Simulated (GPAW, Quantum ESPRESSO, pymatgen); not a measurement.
# Ag (Silver): relaxed cells against the measured structure

A determination of Ag (Silver) (doi:10.1007/BF01174717, 1988; from the Crystallography Open Database) has the symmetry Fm-3m by its coordinates and, in the standard setting, a = 4.0860 Å, at 293 K. Of 2 other database entries left by a screen for date, conditions and known doubts (one for each paper, copies merged, outliers from papers on other subjects dropped), 2 agree within 0.3 % on the edges; their volumes differ by less than 0.1 %. The database also has entries of this formula in P6_3/mmc, which weren't examined. The calculations give a static lattice, without the thermal and zero-point expansion that the measured cell holds, so a cell somewhat smaller than measured can be the better one. The base settings aren't converged: a higher cutoff moves the PBE volume by +1.7 %. How near does each level of theory come, and at what cost?

Program: Quantum ESPRESSO 7.5. Level of theory: plane-wave DFT, scalar-relativistic, without spin-orbit coupling; levels PBE, PBEsol, LDA, vdW-DF-cx, rVV10 and rev-vdW-DF2, program as each step says. Results are calculated unless marked as measured.

### Step 1. Set-up

It takes space group Fm-3m (No. 225, cubic). The conventional cell has a = 4.086 Å, b = 4.086 Å, c = 4.086 Å, α = 90.00°, β = 90.00°, γ = 90.00°. Nearest to Ag lie 12 Ag at 2.89 Å.

### Step 2. PBE, the base run (Quantum ESPRESSO, GBRV 1.5 ultrasoft)

The work starts with PBE at the base settings of this series. The cutoff is 544 eV.

pw.in reads:

```
&control
  calculation = 'vc-relax'
  pseudo_dir = './'
  outdir = './tmp'
  disk_io = 'none'
  tstress = .true.
  tprnfor = .true.
  forc_conv_thr = 3.89e-04
  etot_conv_thr = 1.0e-4
  nstep = 60
/
&system
  ibrav = 0
  nat = 1
  ntyp = 1
  ecutwfc = 40
  ecutrho = 240
  occupations = 'smearing'
  smearing = 'fd'
  degauss = 0.00367
/
&electrons
  conv_thr = 5.0e-09
  mixing_beta = 0.4
  electron_maxstep = 120
/
&ions
/
&cell
  press_conv_thr = 0.15
/
ATOMIC_SPECIES
  Ag 107.868 ag_pbe_v1.4.uspp.F.UPF
CELL_PARAMETERS angstrom
  0.00000000 2.04300000 2.04300000
  2.04300000 0.00000000 2.04300000
  2.04300000 2.04300000 0.00000000
ATOMIC_POSITIONS crystal
  Ag 0.00000000 0.00000000 0.00000000
K_POINTS automatic
  14 14 14 0 0 0
```

Command:

```console
$ OMP_NUM_THREADS=1 mpirun -n 4 pw.x -nk 4 -in pw.in > pw.x.log
```

What it wrote:

```text
Program PWSCF v.7.5 starts

     This program is part of the open-source Quantum ESPRESSO suite
     for quantum simulation of materials; please cite
         "P. Giannozzi et al., J. Phys.:Condens. Matter 21 395502 (2009);
         "P. Giannozzi et al., J. Phys.:Condens. Matter 29 465901 (2017);
         "P. Giannozzi et al., J. Chem. Phys. 152 154105 (2020);
          URL
     in publications or presentations arising from this work. More details at

     Parallel version (MPI & OpenMP), running on       4 processor cores
     Number of MPI processes:                 4
     Threads/MPI process:                     1

     MPI processes distributed on     1 nodes
     94253 MiB available memory on the printing compute node when the environment starts

     Current dimensions of program PWSCF are:
     Max number of different atomic species (ntypx) = 10
     Max number of k-points (npk) =  40000
     Max angular momentum in pseudopotentials (lmaxx) =  4
     Message from routine setup:
     using ibrav=0 with symmetry is DISCOURAGED, use correct ibrav instead

     K-points division:     npool     =       4
     Subspace diagonalization in iterative solution of the eigenvalue problem:
     a serial algorithm will be used

     G-vector sticks info
     --------------------
     sticks:   dense  smooth     PW     G-vecs:    dense   smooth      PW
     Sum         499     313    109                 7239     3839     749

     Using Slab Decomposition

     bravais-lattice index     =            0
     lattice parameter (alat)  =       5.4599  a.u.
     unit-cell volume          =     115.0884 (a.u.)^3
     number of atoms/cell      =            1
     number of atomic types    =            1
     number of electrons       =        19.00
     number of Kohn-Sham states=           14
     kinetic-energy cutoff     =      40.0000  Ry
     charge density cutoff     =     240.0000  Ry
     scf convergence threshold =      5.0E-09
     mixing beta               =       0.4000
     number of iterations used =            8  plain     mixing
     energy convergence thresh.=      1.0E-04
     force convergence thresh. =      3.9E-04
     press convergence thresh. =      1.5E-01
     Exchange-correlation=  SLA  PW   PBX  PBC
                           (   1   4   3   4   0   0   0)
     nstep                     =           60

     celldm(1)=   5.459869  celldm(2)=   0.000000  celldm(3)=   0.000000
     celldm(4)=   0.000000  celldm(5)=   0.000000  celldm(6)=   0.000000

     crystal axes: (cart. coord. in units of alat)
               a(1) = (   0.000000   0.707107   0.707107 )
               a(2) = (   0.707107   0.000000   0.707107 )
               a(3) = (   0.707107   0.707107   0.000000 )

     reciprocal axes: (cart. coord. in units 2 pi/alat)
               b(1) = ( -0.707107  0.707107  0.707107 )
               b(2) = (  0.707107 -0.707107  0.707107 )
               b(3) = (  0.707107  0.707107 -0.707107 )

     PseudoPot. # 1 for Ag read from file:
     ./ag_pbe_v1.4.uspp.F.UPF
     Pseudo is Ultrasoft + core correction, Zval = 19.0
     Generated by new atomic code, or converted to UPF format
     Using radial grid of  887 points,  6 beta functions with:
                l(1) =   0
                l(2) =   0
                l(3) =   1
                l(4) =   1
                l(5) =   2
                l(6) =   2
     Q(r) pseudized with  6 coefficients,  rinner =    1.300   1.300   1.300
                                                       1.300   1.300

     atomic species   valence    mass     pseudopotential
     Ag               19.00   107.86800     Ag( 1.00)

     48 Sym. Ops., with inversion, found

   Cartesian axes

     site n.     atom                  positions (alat units)
         1        Ag     tau(   1) = (   0.0000000   0.0000000   0.0000000  )

     number of k points=   104  Fermi-Dirac smearing, width (Ry)=  0.0037
     [... k-point list left out ...]

     Dense  grid:     7239 G-vectors     FFT dimensions: (  27,  27,  27)

     Smooth grid:     3839 G-vectors     FFT dimensions: (  24,  24,  24)

     Estimated max dynamical RAM per process >      15.39 MB

     Estimated total dynamical RAM >      56.24 MB

     Initial potential from superposition of free atoms

     starting charge      18.5000, renormalised to      19.0000
     Starting wfcs are   13 randomized atomic wfcs +    1 random wfcs

     total cpu time spent up to now is        0.9 secs

     per-process dynamical memory:    14.1 Mb

     Self-consistent Calculation

     iteration #  1     ecut=    40.00 Ry     beta= 0.40
     Davidson diagonalization with overlap
     ethr =  1.00E-02,  avg # of iterations =  4.2

     total cpu time spent up to now is        1.5 secs

     total energy              =    -295.32829879 Ry
     estimated scf accuracy    <       1.14174176 Ry

     iteration #  2     ecut=    40.00 Ry     beta= 0.40
     Davidson diagonalization with overlap
     ethr =  6.01E-03,  avg # of iterations =  2.0

     total cpu time spent up to now is        2.0 secs

     total energy              =    -295.61399916 Ry
     estimated scf accuracy    <       0.03832132 Ry

     iteration #  3     ecut=    40.00 Ry     beta= 0.40
     Davidson diagonalization with overlap
[...]
The G-vectors are recalculated for the final unit cell
     Results may differ from those at the preceding step.

     G-vector sticks info
     --------------------
     sticks:   dense  smooth     PW     G-vecs:    dense   smooth      PW
     Sum         499     337    121                 7391     4015     869

     Using Slab Decomposition

     bravais-lattice index     =            0
     lattice parameter (alat)  =       5.4599  a.u.
     unit-cell volume          =     118.5268 (a.u.)^3
     number of atoms/cell      =            1
     number of atomic types    =            1
     number of electrons       =        19.00
     number of Kohn-Sham states=           14
     kinetic-energy cutoff     =      40.0000  Ry
     charge density cutoff     =     240.0000  Ry
     scf convergence threshold =      5.0E-11
     mixing beta               =       0.4000
     number of iterations used =            8  plain     mixing
     press convergence thresh. =      1.5E-01
     Exchange-correlation=  SLA  PW   PBX  PBC
                           (   1   4   3   4   0   0   0)

     celldm(1)=   5.459869  celldm(2)=   0.000000  celldm(3)=   0.000000
     celldm(4)=   0.000000  celldm(5)=   0.000000  celldm(6)=   0.000000

     crystal axes: (cart. coord. in units of alat)
               a(1) = (   0.000000   0.714080   0.714080 )
               a(2) = (   0.714080   0.000000   0.714080 )
               a(3) = (   0.714080   0.714080   0.000000 )

     reciprocal axes: (cart. coord. in units 2 pi/alat)
               b(1) = ( -0.700202  0.700202  0.700202 )
               b(2) = (  0.700202 -0.700202  0.700202 )
               b(3) = (  0.700202  0.700202 -0.700202 )

     PseudoPot. # 1 for Ag read from file:
     ./ag_pbe_v1.4.uspp.F.UPF
     Pseudo is Ultrasoft + core correction, Zval = 19.0
     Generated by new atomic code, or converted to UPF format
     Using radial grid of  887 points,  6 beta functions with:
                l(1) =   0
                l(2) =   0
                l(3) =   1
                l(4) =   1
                l(5) =   2
                l(6) =   2
     Q(r) pseudized with  6 coefficients,  rinner =    1.300   1.300   1.300
                                                       1.300   1.300

     atomic species   valence    mass     pseudopotential
     Ag               19.00   107.86800     Ag( 1.00)

     48 Sym. Ops., with inversion, found

   Cartesian axes

     site n.     atom                  positions (alat units)
         1        Ag     tau(   1) = (   0.0000000   0.0000000   0.0000000  )

     number of k points=   104  Fermi-Dirac smearing, width (Ry)=  0.0037
     [... k-point list left out ...]

     Dense  grid:     7391 G-vectors     FFT dimensions: (  27,  27,  27)

     Smooth grid:     4015 G-vectors     FFT dimensions: (  24,  24,  24)

     Estimated max dynamical RAM per process >      15.71 MB

     Estimated total dynamical RAM >      57.41 MB

     Initial potential from superposition of free atoms

     starting charge      18.5000, renormalised to      19.0000
     Starting wfcs are   13 randomized atomic wfcs +    1 random wfcs

[...]
per-process dynamical memory:    20.9 Mb

     Self-consistent Calculation

[...]
c_bands:  1 eigenvalues not converged
[...]
total energy              =    -295.62111790 Ry
[...]
iteration #  5     ecut=    40.00 Ry     beta= 0.40
     Davidson diagonalization with overlap
     ethr =  9.14E-07,  avg # of iterations =  2.1

     total cpu time spent up to now is       16.0 secs

     total energy              =    -295.62116551 Ry
     estimated scf accuracy    <       0.00003403 Ry

     iteration #  6     ecut=    40.00 Ry     beta= 0.40
     Davidson diagonalization with overlap
     ethr =  1.79E-07,  avg # of iterations =  1.4

     total cpu time spent up to now is       16.4 secs

     total energy              =    -295.62116916 Ry
     estimated scf accuracy    <       0.00000128 Ry

     iteration #  7     ecut=    40.00 Ry     beta= 0.40
     Davidson diagonalization with overlap
     ethr =  6.73E-09,  avg # of iterations =  2.0

     total cpu time spent up to now is       16.9 secs

     total energy              =    -295.62116935 Ry
     estimated scf accuracy    <          7.4E-09 Ry

     iteration #  8     ecut=    40.00 Ry     beta= 0.40
     Davidson diagonalization with overlap
     ethr =  3.90E-11,  avg # of iterations =  2.0

     total cpu time spent up to now is       17.4 secs

     total energy              =    -295.62116935 Ry
     estimated scf accuracy    <          6.1E-10 Ry

     iteration #  9     ecut=    40.00 Ry     beta= 0.40
     Davidson diagonalization with overlap
     ethr =  3.19E-12,  avg # of iterations =  2.0

     total cpu time spent up to now is       17.9 secs

     End of self-consistent calculation
     [... eigenvalues left out ...]
     the Fermi energy is    16.6532 ev

!    total energy              =    -295.62116935 Ry
     estimated scf accuracy    <          2.8E-12 Ry
     smearing contrib. (-TS)   =      -0.00018186 Ry
     internal energy E=F+TS    =    -295.62098749 Ry

     The total energy is F=E-TS. E is the sum of the following terms:
     one-electron contribution =    -127.46359756 Ry
     hartree contribution      =      73.08614679 Ry
     xc contribution           =     -28.98035103 Ry
     ewald contribution        =    -212.26318569 Ry

     convergence has been achieved in   9 iterations

     Forces acting on atoms (cartesian axes, Ry/au):

     atom    1 type  1   force =     0.00000000    0.00000000    0.00000000

     Total force =     0.000000     Total SCF correction =     0.000000

     Computing stress (Cartesian axis) and pressure

          total   stress  (Ry/bohr**3)                   (kbar)     P=       -1.45
  -0.00000984  -0.00000000  -0.00000000           -1.45       -0.00       -0.00
  -0.00000000  -0.00000984  -0.00000000           -0.00       -1.45       -0.00
  -0.00000000  -0.00000000  -0.00000984           -0.00       -0.00       -1.45

     Message from routine punch:
     Nothing written, as per user request (disk_io='none')

     [... timings left out ...]
=------------------------------------------------------------------------------=
   JOB DONE.
=------------------------------------------------------------------------------=
```

The job ended after 19 s (4 MPI ranks of Arm Neoverse N1, shared host; peak memory 0.22 GiB; 74 s of CPU time).

The steps of the relaxation:

| step | energy less that of the first step (eV) | largest force (eV/Å) | volume (Å³) |
| --- | --- | --- | --- |
| 1 | 0.0000 | 0.0000 | 17.05 |
| 2 | -0.0035 | 0.0000 | 17.32 |
| 3 | -0.0046 | 0.0000 | 17.54 |
| 4 | -0.0046 | 0.0000 | 17.56 |
| 5 | -0.0104 | 0.0000 | 17.56 |

| conventional cell, symmetrised | before | after | change |
| --- | --- | --- | --- |
| a (Å) | 4.086 | 4.126 | +1.0 % |
| b (Å) | 4.086 | 4.126 | +1.0 % |
| c (Å) | 4.086 | 4.126 | +1.0 % |
| volume (Å³/atom) | 17.05 | 17.56 | +3.0 % |

Final coordinates:

```xyz
1
Lattice="0.0000 2.0631 2.0631 2.0631 0.0000 2.0631 2.0631 2.0631 0.0000" Properties=species:S:1:pos:R:3 pbc="T T T"
Ag    0.0000    0.0000    0.0000
```

Quantum ESPRESSO ends a cell relaxation with one calculation on a basis chosen anew, whose energy isn't comparable with those of the walk. The program keeps the symmetry of the start, so no distortion to lower symmetry was tested.

Conventional cell: a = 4.1263 Å (+0.99 %); volume 17.564 Å³ an atom.

PBE: volume error +3.0 %.

### Step 3. PBEsol

PBEsol was built with lattice constants of solids in mind.

pw.in: that of step 2 with these lines changed.

```diff
@@ -32,3 +32,3 @@
 ATOMIC_SPECIES
-  Ag 107.868 ag_pbe_v1.4.uspp.F.UPF
+  Ag 107.868 ag_pbesol_v1.4.uspp.F.UPF
 CELL_PARAMETERS angstrom
```

What it wrote:

```text
[banner, memory and clock lines left out]
Program PWSCF v.7.5 starts

          URL

     Message from routine setup:
     using ibrav=0 with symmetry is DISCOURAGED, use correct ibrav instead

     G-vector sticks info

     bravais-lattice index     =            0
     lattice parameter (alat)  =       5.4599  a.u.
     unit-cell volume          =     115.0884 (a.u.)^3
     number of atoms/cell      =            1
[...]
Total force =     0.000000     Total SCF correction =     0.000000

     Computing stress (Cartesian axis) and pressure

          total   stress  (Ry/bohr**3)                   (kbar)     P=        0.58
[...]
0.00000000   0.00000395  -0.00000000            0.00        0.58       -0.00
  -0.00000000  -0.00000000   0.00000395           -0.00       -0.00        0.58

     Message from routine punch:
     Nothing written, as per user request (disk_io='none')

     [... timings left out ...]
[key lines of the parts left out:]
!    total energy              =    -295.54937123 Ry
the Fermi energy is    17.9657 ev
convergence has been achieved in   9 iterations
```

It took 19 s on 4 MPI ranks; peak memory 0.22 GiB; 74 s of CPU time.

Conventional cell: a = 4.0347 Å (-1.26 %); volume 16.420 Å³ an atom.

PBEsol: volume error -3.7 %, against +3.0 % for PBE; the edges move by 2.22 % at most.

### Step 4. LDA

The local density approximation comes next; it usually gives cells that are too small.

pw.in: that of step 3 with these lines changed.

```diff
@@ -32,3 +32,3 @@
 ATOMIC_SPECIES
-  Ag 107.868 ag_pbesol_v1.4.uspp.F.UPF
+  Ag 107.868 ag_lda_v1.4.uspp.F.UPF
 CELL_PARAMETERS angstrom
```

What it wrote:

```text
[banner, memory and clock lines left out]
Program PWSCF v.7.5 starts

          URL

     Message from routine setup:
     using ibrav=0 with symmetry is DISCOURAGED, use correct ibrav instead

     G-vector sticks info

     bravais-lattice index     =            0
     lattice parameter (alat)  =       5.4599  a.u.
     unit-cell volume          =     115.0884 (a.u.)^3
     number of atoms/cell      =            1
[...]
Total force =     0.000000     Total SCF correction =     0.000000

     Computing stress (Cartesian axis) and pressure

          total   stress  (Ry/bohr**3)                   (kbar)     P=       -0.24
[...]
0.00000000  -0.00000162   0.00000000            0.00       -0.24        0.00
   0.00000000   0.00000000  -0.00000162            0.00        0.00       -0.24

     Message from routine punch:
     Nothing written, as per user request (disk_io='none')

     [... timings left out ...]
[key lines of the parts left out:]
!    total energy              =    -295.70753151 Ry
the Fermi energy is    18.6458 ev
convergence has been achieved in   9 iterations
```

Wall time 22 s (4 MPI ranks); peak memory 0.22 GiB.

Conventional cell: a = 3.9860 Å (-2.45 %); volume 15.833 Å³ an atom.

LDA: volume error -7.2 %, against +3.0 % for PBE; the edges move by 3.40 % at most.

### Step 5. vdW-DF-cx

vdW-DF-cx is a nonlocal functional that holds dispersion in the density itself; it runs on the PBE potentials.

pw.in: that of step 4 with these lines changed.

```diff
@@ -20,2 +20,3 @@
   degauss = 0.00367
+  input_dft = 'vdw-df-cx'
 /
@@ -32,3 +33,3 @@
 ATOMIC_SPECIES
-  Ag 107.868 ag_lda_v1.4.uspp.F.UPF
+  Ag 107.868 ag_pbe_v1.4.uspp.F.UPF
 CELL_PARAMETERS angstrom
```

What it wrote:

```text
[banner, memory and clock lines left out]
Program PWSCF v.7.5 starts

          URL

     IMPORTANT: XC functional enforced from input :
     Exchange-correlation= VDW-DF-CX
                           (   1   4  27   0   1   0   0)
     Any further DFT definition will be discarded
     Please, verify this is what you really want

     Message from routine setup:
     using ibrav=0 with symmetry is DISCOURAGED, use correct ibrav instead

[...]
0.00000000   0.00000000   0.00000482            0.00        0.00        0.71

     Message from routine punch:
     Nothing written, as per user request (disk_io='none')

     [... timings left out ...]
Note: The following floating-point exceptions are signalling: IEEE_UNDERFLOW_FLAG
Note: The following floating-point exceptions are signalling: IEEE_UNDERFLOW_FLAG
Note: The following floating-point exceptions are signalling: IEEE_UNDERFLOW_FLAG
Note: The following floating-point exceptions are signalling: IEEE_UNDERFLOW_FLAG
[key lines of the parts left out:]
!    total energy              =    -295.53821956 Ry
the Fermi energy is    17.8185 ev
convergence has been achieved in   9 iterations
```

Run time: 52 s. Hardware: 4 MPI ranks; peak memory 0.27 GiB.

Conventional cell: a = 4.0463 Å (-0.97 %); volume 16.563 Å³ an atom.

vdW-DF-cx: volume error -2.9 %, against +3.0 % for PBE; the edges move by 1.94 % at most.

[end of part 1 of 2]

[Logs are printed without paths, hosts, clocks, repeated set-up lines and the standing remarks that a program may print on its own settings, such as how far it seeks lower states.]

[Hosts, paths, dates, database ids (printed as entryN), source tags and the programs' standing remarks are cut or masked in the printed files.]

[Quantum ESPRESSO's closing line is left out.]
